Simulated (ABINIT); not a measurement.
# Rhodium: vibrational entropy S against temperature, fitted and tested on a withheld row

The database entry behind the starting cell differs from later determinations by our own check (an axis about 0.2 % short against later determinations), so it need not match the best structure at ambient conditions.

System: Rhodium, 1 Rh in the cell, space group Fm-3m. Cell as run: a = 2.675, b = 2.675, c = 2.675 Å, angles 60.0, 60.0, 60.0°, 1 atoms. From the study “Rhodium (Fm-3m): phonons and their coupling to the electrons”.

Method: DFT PBEsol, scalar-relativistic, plane waves, PseudoDojo norm-conserving pseudopotentials (ABINIT 10.8.3). Settings shared by all rows: cutoff 40 Ha, 12×12×12 k-mesh, nonlocal form Legendre, Gaussian occupations, smearing width 0.01 Ha, 4×4×4 q-mesh, DOS mesh 21×21×21. The base run prints -1.2 GPa, mostly the error of a finite basis; the relaxation, with a smoothed and higher cutoff, had brought the cell to rest. These are harmonic frequencies at zero temperature: anharmonic shifts and linewidths and thermal expansion are left out.

Harmonic thermodynamic functions per atom, summed over the density of states scaled to three modes an atom; melting is ignored.

The table, with one value held back:

| temperature (K) | vibrational entropy S (J/mol-atom/K) |
| --- | --- |
| 0 | 0.00 |
| 50 | 1.50 |
| 100 | 8.09 |
| 200 | 20.98 |
| 300 | 30.14 |
| 400 | 36.97 |
| 500 | 42.38 |
| 600 | 46.83 |
| 700 | ? |
| 800 | 53.92 |
| 900 | 56.83 |
| 1000 | 59.44 |

Q: What vibrational entropy S should the row at temperature = 700 K hold? Fit a suitable law to the other rows.

**Law.** At high temperature the harmonic entropy is S = 3R [ln(T/θ₀) + 1] + b/T², with kθ₀ the geometric mean of ħω, so S − 3R ln T is a straight line in 1/T² (3R = 24.943 J/(mol K), T in K). Only rows from 300 K up are used. In symbols, S − 3R ln T = c0 + c1 (10⁴/T²), with vibrational entropy S in J/mol-atom/K.

**Fit.** Least squares on 7 rows: the means are 0.0399084 for 10⁴/T² and -112.643 for S − 3R ln T; the sums about the means are Sxx = 0.00797109 and Sxy = 0.0575796. So c1 = Sxy/Sxx = 7.2236 and c0 = -112.643 − c1 × 0.0399084 = -112.931.

```csv
temperature (K),10⁴/T²,S − 3R ln T,computed,fit,computed − fit
300,0.11111,-112.1317,30.14,30.143,-0.003
400,0.0625,-112.4775,36.97,36.968,0.002
500,0.04,-112.6335,42.38,42.371,0.009
600,0.027778,-112.7312,46.83,46.831,-0.001
800,0.015625,-112.8169,53.92,53.919,0.001
900,0.012346,-112.8449,56.83,56.833,-0.003
1000,0.01,-112.8629,59.44,59.444,-0.004
```

The intercept is 3R (1 − ln θ₀), so θ₀ = exp(1 − c0/3R) = 252 K, or 175 cm⁻¹.

**Prediction.** At temperature = 700 K, 10⁴/T² = 0.020408, the fit gives S − 3R ln T = -112.7836, so the law predicts 50.623 J/mol-atom/K. The computed value is 50.62 J/mol-atom/K, within one unit of its last digit of the prediction. The row lies between fitted rows, so this is an interpolation.

Wall times in the study that this comes from, which may hold more runs than are used here (ABINIT, PBEsol, Rh, 1 atom, k-mesh 12×12×12, cutoff 40 Ha), on shared hosts:

| run | q-mesh | hardware | wall time |
| --- | --- | --- | --- |
| single point | – | 4 MPI ranks of Arm Neoverse V1 | 13 s |
| phonons by linear response | 4×4×4 | 4 MPI ranks of Arm Neoverse V1 | 55 min |
| phonon density of states | 4×4×4 | 1 thread of Arm Neoverse V1 | 0.71 s |

Each time is that of one step. Some steps read the files of earlier runs, which need not all be listed here.

[Host names and launcher messages were left out of these logs when they were recorded.]

[Logs are printed without paths, hosts, clocks, repeated set-up lines and the standing remarks that a program may print on its own settings, such as how far it seeks lower states.]

[Hosts, paths, dates, database ids (printed as entryN), source tags and the programs' standing remarks are cut or masked in the printed files.]
